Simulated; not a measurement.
# BP (F-43m): V_B-H2, q = −1, part 2 of 2

One charge state (−1) of a complex in BP (F-43m), run in a cell of 54 host atoms with 1 B taken out and 2 H put in.

Plane-wave PAW DFT, r2SCAN; relaxation and single points of a defect supercell at fixed charge in a uniform background.

So far. Step 2 (Relaxation, r2SCAN): Neighbours of the added atoms: H54: P22 1.40, H55 1.47, P40 2.32 Å; H55: P24 1.41, H54 1.47, P28 2.30 Å.

## 3. Levels and charges at this geometry

Level of this step: plane-wave PAW DFT, r2SCAN; single point of a charged defect supercell on the structure relaxed with r2SCAN; PAW set soft_1.

This run also reports how far each state near the gap is spread, and the spin density at the nuclei.

qm1_M2.point/input.yaml

```yaml
crystal:
  checkpoint: "../qm1_M2.relax.run"
  host: checkpoint
total_charge: -1
basis:
  ecutwfc: 500
  xc_grid: 2
hamiltonian:
  xc: r2scan
  pseudopotentials: { kind: paw, paw: { folder: soft_1 } }
kpoints:
  mp_grid: { grid: [2, 2, 2], shift: [0.5, 0.5, 0.5] }
magnetization:
  spin_polarized: true
  initial_magnetization: 2
  spin_locking: { lock_magnetization: hard }
scf:
  occupations: { method: fixed }
  max_iter: 60
output:
  forces: true
  eigenvalues: true
  charged_corrections:
    epsilon: 9.31
    static_epsilon: 9.42
    defect_position: [0.666667, 0.333333, 0.666667]
  eigenstates: { localisation: true }
  populations: true
  efg: {}
  band_densities: [{ bands: [v1, v1] }, { bands: [c1, c1] }]
  write_density: true
  write_potential: true
  volumetric_format: npy
  elf: true
checkpoint:
  read: "../qm1_M2.relax.run"
  write: "../qm1_M2.point.run"
  compress: false
  write_wavefunctions: false
  write_every: 100000
```

The run is started by

```console
$ dft run input.yaml --threads 4 --pin off --max-ram 7536MiB --backend cpu --events-out ev --progress --plain --runs-dir out
```

Numbers of over 12 decimals in the logs are rounded to 6 here.

Log:

```text
[...]
crystal.checkpoint: the structure is that of <dir>, a `relax` run, at its step 7: its result, under r2scan at a charge of -1 e; 55 atoms read, 0 with a starting moment; crystal.structure_sha256 for this input is
[...]
Crystal: 55 atoms, lattice volume = 630.129 Å³
Basis set: ecut = 500 eV, 16049 PW (Γ), exchange–correlation on 144×144×144 points (8 copies of the dense FFT grid, shifted against one another)
Bands: 164, of which v1, the nominal top of the filled ones, is band 108 counted from 1 (107 counted from 0)
Symmetry: 1 space group operations
[...]
k-points: 4 of 8 (time reversal used)
[...]
Stability of the state it starts from, as read at its close in the collinear treatment: not read, because the mixer in use, unlike msr1, does not test its closes by its own steps (another_mixer); its run was given moments
Starting moments: Σ|m| = 2 μB on 55 of 55 sites; this step starts from the density that it was given
[...]
SCF iter   1: F=—  HF=-24611.615645 eV  |F-HF|=—  |Δ(HF+E_count)|=         —  Δρ=3.91e-7 (↑3.90e-7 ↓3.91e-7)  dr2=2.92e-9  dr2_τ=2.33e-11  dr2_m=3.05e-12  M=2.000 μB ∫|m|=2.023 μB  β_m=1.20  ethr=4.32e-12  ⟨swp⟩=3.5  Hψ=3078  notcnv=0
[...]
SCF iter   2: F=-24611.615645 eV  HF=-24611.615645 eV  |F-HF|=1.05e-9  |Δ(HF+E_count)|=  8.04e-10  Δρ=2.97e-7 (↑2.96e-7 ↓2.97e-7)  dr2=1.64e-9  dr2_τ=1.30e-11  dr2_m=2.47e-13  M=2.000 μB ∫|m|=2.023 μB  ethr=1.35e-12  ⟨swp⟩=7.6  Hψ=5449  notcnv=0
SCF 1 converged in 2 iterations: F = -24611.615645 eV  dr2 = 1.64e-9
[...]
this state was not tested for a lower state beside it, because the mixer in use, unlike msr1, does not test its closes by its own steps (another_mixer; see scf.mixing.algorithm and scf.lower_state_search)
SCF converged after 2 iterations
Magnetization: 2.0000 μB (109.0000 up, 107.0000 down)
Absolute magnetization: 2.0244 μB (∫|ρ↑−ρ↓|, with the PAW one-centre terms)
[...]
Per-site moments (μB) at R_I (Å): [(0.00623241, 0.809328), (0.017635, 0.806227), (0.00637059, 0.809082), [... 52 left out ...]
Free energy (F): -24611.615645 eV
[...]
Internal energy: -24611.615645 eV  (E = F + TS)
E sigma→0 (E₀):  -24611.615645 eV
Fermi energy:    10.086907 (↑ 10.761350, ↓ 9.247153) eV
[...]
--- Forces (eV/Å), atoms counted from 1 ---
  atom   1  B     -0.00039804     0.00062524     0.00202096
  atom   2  P     -0.00249044    -0.00230577     0.00501852
  [... 2 atoms left out ...]
  atom   5  B     -0.00322355     0.00335771     0.00034847
  [... 5 atoms left out ...]
  atom  11  B      0.00466077    -0.00084123     0.00017900
  [... 10 atoms left out ...]
  atom  22  P      0.00848193     0.00410270    -0.00764892
  [... 1 atom left out ...]
  atom  24  P     -0.01119938    -0.01101486     0.00673016
  [... 3 atoms left out ...]
  atom  28  P      0.00503923    -0.00271448     0.00037286
  [... 6 atoms left out ...]
  atom  35  B      0.00403234    -0.00164868     0.00201899
  [... 4 atoms left out ...]
  atom  40  P     -0.00714143     0.00355176     0.00451967
  [... 11 atoms left out ...]
  atom  52  B      0.00195616     0.00151938     0.00176508
  [... 1 atom left out ...]
  atom  54  H      0.00752144     0.00670037     0.00264608
  atom  55  H     -0.00635111    -0.00582132    -0.01470499
  max |Σ_I F_I| component: 2.99e-3 eV/Å
--- PAW observables at the nuclei: V_zz in 10²¹ V/m², potentials from the cell's mean, atoms counted from 1 ---
  [... 8 lines on atoms farther from the defect left out ...]
  atom   5  B  V_zz =    -0.145865   η = 0.9258   by run symmetry: allowed
            electrostatic potential = -325.706913 V   contact ρ = 485.158385 e/Å³   contact ρ_s (e/Å³): all electrons +0.097149, valence +0.111126
  [... 10 lines on atoms farther from the defect left out ...]
  atom  11  B  V_zz =    -0.161826   η = 0.3416   by run symmetry: allowed
[...]
atom  22  P  V_zz =    -0.638019   η = 0.7959   by run symmetry: allowed
[...]
atom  24  P  V_zz =    -0.741915   η = 0.7099   by run symmetry: allowed
[...]
atom  28  P  V_zz =    -2.202215   η = 0.4320   by run symmetry: allowed
[...]
atom  35  B  V_zz =    -0.145528   η = 0.9316   by run symmetry: allowed
[...]
atom  40  P  V_zz =    -2.202984   η = 0.4306   by run symmetry: allowed
[...]
atom  52  B  V_zz =    -0.161959   η = 0.3398   by run symmetry: allowed
[...]
atom  54  H  V_zz =    +1.689281   η = 0.0489   by run symmetry: allowed
[...]
atom  55  H  V_zz =    +1.585932   η = 0.0669   by run symmetry: allowed
[...]
--- Charged-cell corrections in eV (Makov–Payne, q = -1.000 e, ε = 9.310 of the electrons, 9.420 with the ions) ---
[...]
E_corr1          = +0.260537  (monopole, q²α_M/2εL)
  F Makov-Payne    = n/a  (the rows are of the electrons' constant alone; dft place-levels tells what screens the charge)
[...]
--- Band table (eV; the first three rows and the last of 8) ---
[...]
[... further k-points left out ...]
--- Löwdin populations: 55 sites ---
  site symbol       q [e]    m [muB]
     0      B      3.6526     0.0170
     1      P      4.3010     0.0381
  [... 2 atoms left out ...]
     4      B      3.6450     0.0345
  [... 5 atoms left out ...]
    10      B      3.6545     0.0160
  [... 10 atoms left out ...]
    21      P      4.3484     0.0390
  [... 1 atom left out ...]
    23      P      4.3521     0.0361
  [... 3 atoms left out ...]
    27      P      4.6023     0.3316
  [... 6 atoms left out ...]
    34      B      3.6451     0.0345
  [... 4 atoms left out ...]
    39      P      4.6025     0.3314
  [... 11 atoms left out ...]
    51      B      3.6545     0.0160
  [... 1 atom left out ...]
    53      H      1.0021     0.0101
    54      H      1.0001     0.0131
  spilling = 0.009224 (of n_electrons = 216.000000)
--- Band densities, each state counted as filled ---
  window                                       electrons  max residual (eV)  cut levels
  bands: [v1, v1]                    1.000000 + 1.000000             1.2e-5           0
  bands: [c1, c1]                    1.000000 + 1.000000             1.0e-5           0
```

The job ended after 66 s (4 threads of Arm Neoverse V1, shared host; peak memory 3 GiB).

States next to the filling edge at the first k-point, on the run's own zero (eigenstates.tsv). The participation number counts the atoms that a state is spread over, of 55; bands count from 0.

```
spin  band  energy (eV)  occupation  participation  largest share on  share
down   101        7.763        1.00           45.8               P46   0.04
down   102        7.782        1.00           47.0               P42   0.03
down   103        8.027        1.00           52.5               P47   0.03
down   104        8.481        1.00           43.0               P28   0.05
down   105        8.535        1.00           44.4               B15   0.03
down   106        9.247        1.00           22.7               P40   0.11
down   107       10.114        0.00           10.8               P28   0.20
down   108       10.852        0.00           51.8               P22   0.04
down   109       10.999        0.00           52.2                P8   0.03
down   110       11.045        0.00           53.3               P18   0.03
down   111       11.297        0.00           49.1               B19   0.03
  up   103        7.975        1.00           51.9               P47   0.03
  up   104        8.315        1.00           38.6               P28   0.07
  up   105        8.422        1.00           40.8               P40   0.05
  up   106        9.007        1.00           37.1               P40   0.07
  up   107        9.551        1.00           13.5               P28   0.17
  up   108       10.743        1.00           50.9               P22   0.04
  up   109       10.939        0.00           52.2                P8   0.03
  up   110       10.970        0.00           53.2               P18   0.03
  up   111       11.227        0.00           48.8               B45   0.03
  up   112       11.251        0.00           47.2               P10   0.03
  up   113       11.262        0.00           46.0               P47   0.03
```

Under r2SCAN at the first k-point of a 2×2×2 shifted mesh, the highest filled state is spin up, spread over 51 of 55 atoms, and the lowest empty one, 0.63 eV below it, is spin down, spread over 11 of 55 atoms.

Valence electrons by atom (Löwdin), nearest atoms first, with the excess over far atoms of the same element, which can also hold differences between inequivalent host sites (the log counts sites from 0):

| atom | distance from the centre (Å) | electrons | excess |
| --- | --- | --- | --- |
| H55 | 0.78 | 1.000 | - |
| H54 | 0.78 | 1.002 | - |
| P40 | 2.02 | 4.602 | 0.296 |
| P28 | 2.03 | 4.602 | 0.296 |
| P24 | 2.13 | 4.352 | 0.046 |
| P22 | 2.15 | 4.348 | 0.042 |
| B5 | 3.19 | 3.645 | -0.007 |
| B35 | 3.19 | 3.645 | -0.007 |

The largest moments in the atoms' spheres: P28 0.11, P40 0.11, P16 0.03, B5 0.03, B35 0.03, P32 0.02 μB.

Isotropic hyperfine couplings from the contact spin densities (Fermi contact term with core polarisation, no dipolar part), the largest:

```csv
atom,isotope,distance from the centre (Å),contact spin density (e/Å³),A (MHz)
P40,31P,2.02,1.44,192.6
P28,31P,2.03,1.43,192.5
P4,31P,4.93,0.329,44.2
P34,31P,4.93,0.329,44.1
P16,31P,4.94,0.300,40.2
P47,31P,5.89,0.285,38.2
P2,31P,4.93,0.257,34.5
P32,31P,4.94,0.257,34.5
P20,31P,4.94,0.228,30.5
P46,31P,3.77,0.164,22.0
```

Spin density in the ac plane at fractional y = 0.333, through the centre, with atoms of B and H within 0.45 Å of it.

Values in units of 1e-2 e/Å³, 13 rows by 16 columns, each cell a mean:
```
0.1 0.2 0.1 0.2 0.1 0.3 1.1 0.7 0.2 0.1 0.1 0.2 0.2 0.2 0.1 0.0
0.0 0.0 0.2 0.7 0.3 0.0 0.3 0.4 0.4 0.5 0.2 0.1 0.2 0.4 0.5 0.1
0.1 0.1 0.1 0.3 0.2 0.0 0.1 0.1 0.2 0.9 0.9 0.1 0.1 0.2 0.4 0.2
0.6 0.5 0.1 0.2 0.5 0.4 0.5 0.2 0.1 0.5 0.9 0.4 0.9 0.5 0.0 0.3
0.4 1.4 1.1 0.3 0.5 0.5 0.8 0.4 0.2 0.6 0.6 0.8 3.9 5.1 0.8 0.0
0.2 0.1 1.1 0.9 0.3 0.2 0.2 0.3 0.3 0.5 0.5 0.4 3.3 8.4 2.9 0.0
0.7 0.1 0.1 0.5 0.3 0.1 0.1 0.2 0.1 0.2 0.2 0.1 0.6 2.1 1.2 0.2
0.4 0.1 0.0 0.1 0.2 0.3 0.2 0.1 0.0 0.1 0.5 0.4 0.1 0.1 0.0 0.3
0.4 0.5 0.3 0.1 0.1 0.2 0.4 0.2 0.0 0.1 0.3 0.5 0.2 0.1 0.2 0.5
0.4 1.5 1.7 0.8 0.2 0.1 0.2 0.3 0.4 0.3 0.2 0.2 0.2 0.3 0.4 0.2
0.0 0.3 0.6 0.5 0.4 0.1 0.0 0.1 0.3 0.3 0.1 0.0 0.1 0.3 0.4 0.1
0.2 0.1 0.0 0.2 0.8 0.4 0.1 0.1 0.0 0.2 0.4 0.2 0.1 0.1 0.1 0.1
0.5 0.3 0.0 0.2 0.8 0.5 0.3 0.1 0.0 0.1 0.4 0.5 0.2 0.0 0.0 0.1
```
Columns run along a (9.6 Å), rows up along c (9.6 Å). Atoms in or near the plane, at fractional coordinates: B at (0.00, 0.00), B at (0.00, 0.33), B at (0.00, 0.67), B at (0.33, 0.00), B at (0.33, 0.33), B at (0.33, 0.67), B at (0.67, 0.00), B at (0.67, 0.33), H at (0.65, 0.61), H at (0.65, 0.76).

Electrostatic potential energy in the ac plane at fractional y = 0.333, through the centre, with atoms of B and H within 0.45 Å of it. With pseudopotentials it is smooth inside the atoms' cores, unlike the true potential.

Values in eV, 13 rows by 16 columns, each cell a mean:
```
-23  -4   0  -7  -3 -19 -12   2 -10  -3 -11 -18   2  -4  -5  -7
  7   8   3 -17 -11   6   8   8  -5 -10   4   8   8  -4 -20  -4
  9  12  11   5   0   7  11  12  10   2  -4  10  12  10   2   2
-10   9  11   8 -12 -15   5  11  12   9  -6   6  12  11   5 -18
-30  -4   3   1  -8 -29 -14   5   5   3  -3  10  10   4   2 -16
  1   5  -1 -20  -8   2   2   3 -13  -7  -5   8  10  -4 -20  -3
  8  11   9  -1  -4   7  11   9   0  -5   5  11  12   8  -5  -3
  1  11  11   8  -5  -4   9  11   9   1  -5   7  11  11   5  -8
-29   0   7   6 -13 -31 -10   7   6  -3 -30 -20   6   7   4 -24
-10  -1  -2 -16  -3  -7  -5   2 -13  -8  -5 -11   3  -8 -13  -1
  9  10   6 -10  -9   6  10   9  -4 -13   3   9  10   2 -14  -3
  7  11  11   7   0   4  10  11   9   2   0   9  12  11   5   0
-21   5   9   7 -17 -27  -3   8   7  -5 -29 -14   8   9   4 -25
```
Columns run along a (9.6 Å; values clipped at the 3rd and 97th percentile), rows up along c (9.6 Å). Atoms in or near the plane, at fractional coordinates: B at (0.00, 0.00), B at (0.00, 0.33), B at (0.00, 0.67), B at (0.33, 0.00), B at (0.33, 0.33), B at (0.33, 0.67), B at (0.67, 0.00), B at (0.67, 0.33), H at (0.65, 0.61), H at (0.65, 0.76).

Valence density in the ac plane at fractional y = 0.333, through the centre, with atoms of B and H within 0.45 Å of it. It is the smooth field of the valence electrons, not physical close to the nuclei.

Values in units of 1e-1 e/Å³, 13 rows by 16 columns, each cell a mean:
```
6.1 6.9 6.1 5.6 7.0 6.4 6.7 6.4 5.7 6.6 6.8 6.3 6.6 5.8 6.0 7.2
3.3 2.9 4.6 5.8 6.0 4.0 2.6 3.3 5.0 6.2 4.4 2.6 3.1 5.2 5.9 5.6
2.7 0.9 1.4 4.2 6.6 3.8 1.2 0.8 2.0 6.6 8.2 1.9 0.8 2.0 5.4 6.2
5.2 2.4 1.5 2.9 6.4 6.0 3.0 1.1 1.0 2.5 6.6 3.0 1.2 1.5 3.9 6.8
6.0 6.7 5.0 5.0 7.0 5.9 6.8 4.7 3.6 5.4 5.7 2.0 2.5 4.1 5.5 7.1
4.7 4.5 5.9 5.9 6.3 5.0 4.5 5.7 5.7 6.9 8.1 2.8 2.3 5.3 6.2 6.4
2.8 1.3 2.1 5.0 6.3 3.4 1.4 2.0 4.4 6.1 4.2 1.5 0.9 2.8 6.0 6.0
4.6 1.6 1.1 2.9 6.6 5.6 2.1 1.0 2.3 5.9 6.4 2.8 1.0 1.3 4.1 7.3
5.7 5.3 3.4 4.0 6.4 5.5 5.9 3.8 3.5 5.8 6.1 6.0 4.3 3.2 4.6 6.5
5.6 6.0 6.5 6.0 6.8 5.9 5.7 6.3 6.0 6.7 6.8 5.8 6.2 6.2 6.1 6.8
2.7 1.8 3.3 5.6 6.0 3.5 1.8 2.5 4.8 6.3 4.6 2.3 2.2 4.1 6.0 5.5
3.3 1.0 1.1 3.5 6.8 4.7 1.6 0.9 2.4 6.1 6.3 2.4 0.9 1.5 4.7 6.7
5.5 3.7 2.2 3.2 6.2 5.8 4.9 2.9 3.1 5.6 6.2 5.4 3.1 2.2 4.1 6.5
```
Columns run along a (9.6 Å), rows up along c (9.6 Å). Atoms in or near the plane, at fractional coordinates: B at (0.00, 0.00), B at (0.00, 0.33), B at (0.00, 0.67), B at (0.33, 0.00), B at (0.33, 0.33), B at (0.33, 0.67), B at (0.67, 0.00), B at (0.67, 0.33), H at (0.65, 0.61), H at (0.65, 0.76).

From the caveats of place-levels on the r2SCAN run of this state at a 2×2×2 shifted mesh, each cut to its opening words:

- charge −1 (2 μB): it parts from the run at its places by a charge that spreads by about 3.4 Å along one vector (1.4 Å or more is wide), by its potential at epsilon 9.31, taken [...]
- charge −1 (2 μB): its moments are held at its close (magnetization.spin_locking), by a field of 0.673 eV a Bohr magneton, and its energy and levels are of the state that this [...]
- charge −1 (2 μB): flagged: stability check not made

## 4. Results

```
charge                                                                 : −1
total moment                                                           : 2.00 μB, locked in the input
energy over the lowest state of this charge, uncorrected               : 1.27 eV
energy gained in the first finished relaxation of this state as set up : 3.09 eV, from the start as set up
largest displacement from the places given at the start                : 0.37 Å
atoms nearest to the centre                                            : H 0.78, H 0.78, P 2.02, P 2.03, P 2.13, P 2.15 Å
highest filled state at the first k-point                              : spin up, spread over 51 of 55 atoms
lowest empty state at the first k-point                                : 0.63 eV below it, spin down, spread over 11 of 55 atoms
```

In words: At charge −1 the cell relaxes by 3.09 eV from its start (a figure that depends in part on that start) in its first finished relaxation; after the last one (r2SCAN) atoms stand up to 0.37 Å from the places given at the start; at the first k-point the highest filled state is spread over 51 of 55 atoms and the lowest empty one lies 0.63 eV below it. place-levels (r2SCAN) holds charge −1 at 0 μB (lowest) and 2 μB (1.25 eV over the lowest), and puts (0/−1) at 0.63 eV above the valence top, with a gap of 1.41 eV. Another run of this charge, with another spin or start, lies 1.27 eV lower under r2SCAN at a 2×2×2 shifted mesh, so this is not the ground state. The energy fell by 3.085 eV from the randomly displaced start; against the sites as typed, H55 ends farthest off, by 0.37 Å, once the mean shift is taken out. Under r2SCAN the spin or a carrier reads as spread out; as far as it is, those hyperfine couplings shrink as the cell grows and aren't those of a centre alone. Keep in mind: r2SCAN makes the gap too small and tends to spread out bound carriers.

[Logs are printed without paths, hosts, clocks, repeated set-up lines and the standing remarks that a program may print on its own settings, such as how far it seeks lower states.]

[Hosts, paths, dates, database ids (printed as entryN), source tags and the programs' standing remarks are cut or masked in the printed files.]

[A defect's name tells the site on which it was built; relaxed atoms can leave that site.]

[For some hosts the program warned that the k-mesh of the response run may be too coarse for force constants and the static dielectric constant; such warnings are not shown here.]
